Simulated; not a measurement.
## The substitutional impurity C_N in GaN (P6_3mc) at charge +1

Wanted: the geometry of C_N at charge +1 in GaN (P6_3mc), and the states that it brings. We take a cell of 128 host atoms with 1 N taken out and 1 C put in.

Program: an electronic-structure code. Level of theory: plane-wave PAW DFT, PBEsol and HSE06 form with 0.31 exact exchange; relaxation and single points of a defect supercell at fixed charge in a uniform background. Results are calculated unless marked as measured.

This is a report of a sequence of runs, with most program output left out.

In doubt: the hybrid run may have settled on a false gap or state (step 4), so the values of those runs are not to be relied on.

### Step 1. Set-up

The cell holds 128 atoms: 64 Ga, 63 N and 1 C. Cell: a = 15.131 Å, b = 15.131 Å, c = 12.158 Å, α = 125.7°, β = 125.7°, γ = 93.6°. It derives from GaN (space group P6_3mc). Nearest the centre at fractional (0.552, 0.386, 0.500): C90 at 0.00 Å, Ga8 at 1.95 Å, Ga117 at 1.95 Å, Ga86 at 1.95 Å, Ga20 at 1.95 Å, N94 at 3.18 Å, N15 at 3.18 Å, N127 at 3.18 Å. The cell carries charge +1.

Known beforehand: the electronic dielectric constant, (5.84, 5.84, 6.02), and the static one, (10.09, 10.09, 11.20), from a response run on this crystal (DFPT, PBEsol) at that run's own cell.

The cell's shortest repeat is 12.2 Å.

### Step 2. Geometry, PBEsol

Each atom starts 0.05 Å or so off its site in a random direction: a symmetric start keeps its symmetry, and would miss off-centre moves and Jahn–Teller distortions. Forces are taken at one point at (¼, ¼, ¼). The cell holds 1 electron fewer than the neutral one, with a uniform background that keeps it neutral on the whole.

File qp1.relax/input.yaml:

```yaml
crystal:
  lattice:
    - [-4.77691746, 2.75795458, 5.17806031]
    - [4.77691746, -2.75795458, 5.17806031]
    - [1.59230582, 2.75795458, -5.17806031]
  atoms:
    - { symbol: Ga, position: [0.41611, 0.082776, 0.0] }
    - { symbol: Ga, position: [0.41611, 0.582776, 0.5] }
    - { symbol: Ga, position: [0.91611, 0.082776, 0.5] }
    - { symbol: Ga, position: [0.91611, 0.582776, 0.0] }
    - { symbol: Ga, position: [0.332776, 0.16611, 0.5] }
    - { symbol: Ga, position: [0.332776, 0.66611, 0.0] }
    - { symbol: Ga, position: [0.832776, 0.16611, 0.0] }
    - { symbol: Ga, position: [0.832776, 0.66611, 0.5] }
    - { symbol: "N", position: [0.104724, 0.27139, 0.5] }
    - { symbol: "N", position: [0.104724, 0.77139, 0.0] }
    - { symbol: "N", position: [0.604724, 0.27139, 0.0] }
    - { symbol: "N", position: [0.604724, 0.77139, 0.5] }
    - { symbol: "N", position: [0.02139, 0.354724, 0.0] }
    - { symbol: "N", position: [0.02139, 0.854724, 0.5] }
    - { symbol: "N", position: [0.52139, 0.354724, 0.5] }
    - { symbol: "N", position: [0.52139, 0.854724, 0.0] }
  supercell: [2, 2, 2]
  defects: [{ substitution: { at: 89, symbol: C } }]
total_charge: 1
basis:
  ecutwfc: 420
  xc_grid: 2
hamiltonian:
  xc: pbesol
kpoints:
  mp_grid: { grid: [1, 1, 1], shift: [0.25, 0.25, 0.25] }
scf:
  occupations: { method: fixed }
  max_iter: 80
output:
  forces: true
  charged_corrections:
    epsilon: [5.84, 5.84, 6.02]
    static_epsilon: [10.09, 10.09, 11.2]
    defect_position: [0.552361, 0.385695, 0.5]
relax:
  f_tol: 0.02
  max_steps: 60
  random_displacement: { amplitude: 0.05, seed: 13 }
checkpoint:
  write: "../qp1.relax.run"
  compress: false
  write_wavefunctions: true
  write_every: 100000
```

Launch:

```sh
$ dft run input.yaml --threads 10 --pin off --max-ram 65945MiB --backend cuda --events-out ev --progress --plain --runs-dir out
```

The job ended after 15 s (1 × NVIDIA H100 80GB HBM3 with 10 threads of AMD EPYC 7R13 (Zen 3), shared host; peak memory 2.5 GiB).

Step by step:

```tsv
step	energy less that of the first step (eV)	largest force component (eV/Å)
1	0.0000	1.7012
2	-2.2955	0.9351
3	-2.9595	1.3396
4	-3.2105	0.4016
5	-2.8617	1.1513
6	-3.2444	0.0587
7	-3.2452	0.0227
8	-3.2453	0.0090
```

Relaxation step 5 was tried and not accepted.

The atoms that moved most (Å, from the sites as typed, ahead of the random displacement, the mean shift of all atoms taken out):

```tsv
atom	dx	dy	dz	length
Ga117	0.037	-0.038	0.034	0.063
Ga8	0.051	-0.015	0.032	0.062
N93	-0.015	0.008	-0.038	0.042
N96	-0.018	0.011	0.024	0.032
C90	-0.020	0.013	-0.021	0.031
N15	0.001	-0.009	-0.030	0.031
N94	0.008	0.004	-0.029	0.030
N121	0.025	-0.006	0.000	0.026
```

The largest force component ends at 0.0090 eV/Å, within the tolerance of 0.02 eV/Å. The energy fell by 3.25 eV, counted from the randomly displaced start.

Neighbours of C90 at the end:

```tsv
atom	distance (Å)
Ga86	1.940
Ga20	1.941
Ga117	1.988
Ga8	1.990
N107	3.163
N11	3.165
N92	3.184
N73	3.185
N93	3.186
N94	3.193
N15	3.195
N96	3.211
N78	3.222
N127	3.223
N121	3.229
N12	3.230
```

### Step 3. Levels and charges at this geometry

The relaxed structure is kept and the sampling changed to a 2×2×2 shifted mesh. This run also reports how far each state near the gap is spread.

The sampling is now a 2×2×2 shifted mesh.

File qp1.semi/input.yaml:

```yaml
crystal:
  checkpoint: "../qp1.relax.run"
  host: checkpoint
total_charge: 1
basis:
  ecutwfc: 420
  xc_grid: 2
hamiltonian:
  xc: pbesol
kpoints:
  mp_grid: { grid: [2, 2, 2], shift: [0.5, 0.5, 0.5] }
scf:
  occupations: { method: fixed }
  max_iter: 80
output:
  forces: true
  charged_corrections:
    epsilon: [5.84, 5.84, 6.02]
    static_epsilon: [10.09, 10.09, 11.2]
    defect_position: [0.552361, 0.385695, 0.5]
  eigenvalues: true
  eigenstates: { localisation: true }
  populations: true
checkpoint:
  read: "../qp1.relax.run"
  write: "../qp1.semi.run"
  compress: false
  write_wavefunctions: false
  write_every: 100000
```

Elapsed: 14 s, on 1 × NVIDIA H100 80GB HBM3 with 10 threads; peak memory 4.1 GiB.

Under PBEsol at a 2×2×2 shifted mesh the largest force component on this structure is 0.37 eV/Å, so it isn't at rest in these settings.

From eigenstates.tsv, first k-point; energies on the run's zero. The participation number counts the atoms that a state is spread over, of 128; bands count from 0.

```tsv
spin	band	energy (eV)	occupation	participation	largest share on	share
both	569	9.114	2.00	33.7	C90	0.13
both	570	9.159	2.00	55.1	C90	0.06
both	571	9.212	2.00	43.0	C90	0.07
both	572	9.340	2.00	55.3	C90	0.08
both	573	9.399	2.00	57.2	N43	0.03
both	574	9.471	2.00	21.9	C90	0.17
both	575	9.636	0.00	16.7	C90	0.19
both	576	12.782	0.00	104.4	N91	0.01
both	577	12.841	0.00	105.1	N27	0.02
both	578	13.748	0.00	111.5	N58	0.02
both	579	13.748	0.00	113.9	N75	0.01
```

Valence electrons by atom (Löwdin), nearest atoms first, with the excess over far atoms of the same element, which can also hold differences between inequivalent host sites (the log counts sites from 0):

```tsv
atom	distance from the centre (Å)	electrons	excess
C90	0.03	4.701	-
Ga86	1.95	12.295	0.049
Ga20	1.96	12.303	0.058
Ga8	1.97	12.289	0.044
Ga117	1.97	12.289	0.044
N11	3.16	5.675	-0.028
N107	3.17	5.674	-0.029
N78	3.20	5.695	-0.008
```

### Step 4. Relaxation, HSE06 form with 0.31 exact exchange

A change of functional changes the forces, most of all where a carrier localises, so the structure is relaxed again under HSE06 form with 0.31 exact exchange.

The sampling is now the zone centre alone.

File qp1.hrelax/input.yaml:

```yaml
crystal:
  checkpoint: "../qp1.relax.run"
  host: checkpoint
total_charge: 1
basis:
  ecutwfc: 420
  xc_grid: 2
hamiltonian:
  xc: { preset: hse06, exx: 0.31 }
kpoints:
  mp_grid: { grid: [1, 1, 1] }
scf:
  occupations: { method: fixed }
  max_iter: 80
output:
  forces: true
  charged_corrections:
    epsilon: [5.84, 5.84, 6.02]
    static_epsilon: [10.09, 10.09, 11.2]
    defect_position: [0.552361, 0.385695, 0.5]
relax:
  f_tol: 0.02
  max_steps: 40
  escape_saddle: false
checkpoint:
  read: "../qp1.relax.run"
  write: "../qp1.hrelax.run"
  compress: false
  write_wavefunctions: true
  write_every: 100000
```

It took 56 s on 1 × NVIDIA H100 80GB HBM3 with 10 threads; peak memory 3.5 GiB; 2.7 min of CPU time.

Relaxation path:

```tsv
step	energy less that of the first step (eV)	largest force component (eV/Å)
1	0.0000	0.6585
2	-0.0578	0.4944
3	-0.1150	0.0652
4	-0.1176	0.0338
5	-0.1184	0.0135
```

The atoms that moved most (Å):

```tsv
atom	dx	dy	dz	length
Ga8	0.025	-0.052	0.035	0.068
Ga117	0.057	0.003	0.033	0.066
C90	-0.041	0.025	-0.035	0.059
Ga20	0.001	0.001	-0.058	0.058
Ga86	-0.044	0.024	0.012	0.052
N107	-0.027	-0.034	-0.001	0.044
N11	0.016	0.040	0.000	0.043
Ga55	0.015	-0.009	0.005	0.018
```

The largest force component ends at 0.0135 eV/Å, within the tolerance of 0.02 eV/Å. The energy fell by 0.12 eV.

Neighbours of C90 at the end:

```tsv
atom	distance (Å)
Ga86	1.959
Ga20	1.965
Ga117	2.084
Ga8	2.091
N107	3.119
N11	3.125
N93	3.141
N92	3.154
N73	3.158
N94	3.180
N15	3.183
N96	3.213
```

### Step 5. Single point on the relaxed structure

This run also reports how far each state near the gap is spread.

File qp1.hyb/input.yaml:

```yaml
crystal:
  checkpoint: "../qp1.hrelax.run"
  host: checkpoint
total_charge: 1
basis:
  ecutwfc: 420
  xc_grid: 2
hamiltonian:
  xc: { preset: hse06, exx: 0.31 }
kpoints:
  mp_grid: { grid: [1, 1, 1] }
scf:
  occupations: { method: fixed }
  max_iter: 80
output:
  forces: true
  charged_corrections:
    epsilon: [5.84, 5.84, 6.02]
    static_epsilon: [10.09, 10.09, 11.2]
    defect_position: [0.552361, 0.385695, 0.5]
  eigenvalues: true
  eigenstates: { localisation: true }
  populations: true
checkpoint:
  read: "../qp1.hrelax.run"
  write: "../qp1.hyb.run"
  compress: false
  write_wavefunctions: false
  write_every: 100000
```

Elapsed: 15 s, on 1 × NVIDIA H100 80GB HBM3 with 10 threads; peak memory 3.2 GiB.

Under HSE06 form with 0.31 exact exchange at the zone centre alone, the highest filled state is spread over 65 of 128 atoms, and the lowest empty one, 0.62 eV above it, is spread over 7 of 128 atoms.

### Step 6. Single point

The energy is taken again at one point at (¼, ¼, ¼), on the same structure.

The sampling is now one point at (¼, ¼, ¼).

qp1.hybq/input.yaml, as its differences from qp1.hyb/input.yaml of step 5:

```diff
@@ -10,3 +10,3 @@
 kpoints:
-  mp_grid: { grid: [1, 1, 1] }
+  mp_grid: { grid: [1, 1, 1], shift: [0.25, 0.25, 0.25] }
 scf:
@@ -21,7 +21,5 @@
   eigenvalues: true
-  eigenstates: { localisation: true }
-  populations: true
 checkpoint:
   read: "../qp1.hrelax.run"
-  write: "../qp1.hyb.run"
+  write: "../qp1.hybq.run"
   compress: false
```

Wall time 42 s (1 × NVIDIA H100 80GB HBM3 with 10 threads); peak memory 6.1 GiB; 2.2 min of CPU time.

Under HSE06 form with 0.31 exact exchange at one point at (¼, ¼, ¼) the largest force component on this structure is 0.13 eV/Å, so it isn't at rest in these settings. Filled and empty levels lie 0.74 eV apart.

From the caveats of place-levels on the HSE06 form with 0.31 exact exchange run of this state at one point at (¼, ¼, ¼), each cut to its opening words:

- charge +1: how wide its charge is, is not read beside other atoms or cores, and a band state would take no correction
- charge +1: flagged: gap may close across zone

### Step 7. Outcome

| Item | Value |
| --- | --- |
| charge | +1 |
| total moment | none, the run has no spin polarisation |
| energy over the lowest state of this charge, uncorrected | 0.34 eV |
| energy gained in the first finished relaxation of this state as set up | 3.25 eV, from the randomly displaced start |
| largest displacement from the ideal sites (HSE06 form with 0.31 exact exchange) | 0.12 Å, counted against the far atoms |
| neighbours of C90 (HSE06 form with 0.31 exact exchange) | Ga 1.96, Ga 1.96, Ga 2.08, Ga 2.09, N 3.12, N 3.13, N 3.14, N 3.15, N 3.16, N 3.18, N 3.18 Å |
| correction by place-levels, image charge and alignment (HSE06 form with 0.31 exact exchange) | 0.14 eV |
| move of C90 off its site | 0.09 Å |
| states at the filling edge (PBEsol, 2×2×2 shifted mesh) | highest filled above lowest empty |
| highest filled state at the first k-point (HSE06 form with 0.31 exact exchange, zone centre alone) | spread over 65 of 128 atoms |
| lowest empty state at the first k-point (HSE06 form with 0.31 exact exchange, zone centre alone) | 0.62 eV above it, spread over 7 of 128 atoms |

What this shows: At charge +1 the cell relaxes by 3.25 eV from its start (a figure that depends in part on that start) in its first finished relaxation; after the last one (HSE06 form with 0.31 exact exchange) atoms stand up to 0.12 Å from the ideal sites; at the first k-point (HSE06 form with 0.31 exact exchange, zone centre alone) the highest filled state is spread over 65 of 128 atoms and the lowest empty one lies 0.62 eV above it. place-levels (HSE06 form with 0.31 exact exchange) holds charge +1 at 2 μB (lowest) and 0 μB (0.32 eV over the lowest), and puts (+1/0) at 0.17 eV above the valence top, with a gap of 3.50 eV. Another run of this charge, with another spin or start, lies 0.34 eV lower under HSE06 form with 0.31 exact exchange at one point at (¼, ¼, ¼), so this is not the ground state. The energy fell by 3.245 eV from the randomly displaced start; against the sites as typed, Ga117 ends farthest off, by 0.06 Å, once the mean shift is taken out. Under PBEsol at a 2×2×2 shifted mesh the largest force component on this structure is 0.37 eV/Å, so it isn't at rest in these settings. Under PBEsol at a 2×2×2 shifted mesh, the highest filled level lies above the lowest empty one, over k-points or spin channels, which fixed occupations don't describe. Under HSE06 form with 0.31 exact exchange, from the first step to the last the energy fell by 0.118 eV, and the largest move was 0.07 Å (Ga8 and 1 other atom alike). Limits (HSE06 form with 0.31 exact exchange results): sampling at the zone centre alone can move energies of charged and open-shell states by tenths of an eV or more in cells of this size.

[Logs are printed without paths, hosts, clocks, repeated set-up lines and the standing remarks that a program may print on its own settings, such as how far it seeks lower states.]

[Hosts, paths, dates, database ids (printed as entryN), source tags and the programs' standing remarks are cut or masked in the printed files.]

[A defect's name tells the site on which it was built; relaxed atoms can leave that site.]

[For some hosts the program warned that the k-mesh of the response run may be too coarse for force constants and the static dielectric constant; such warnings are not shown here.]
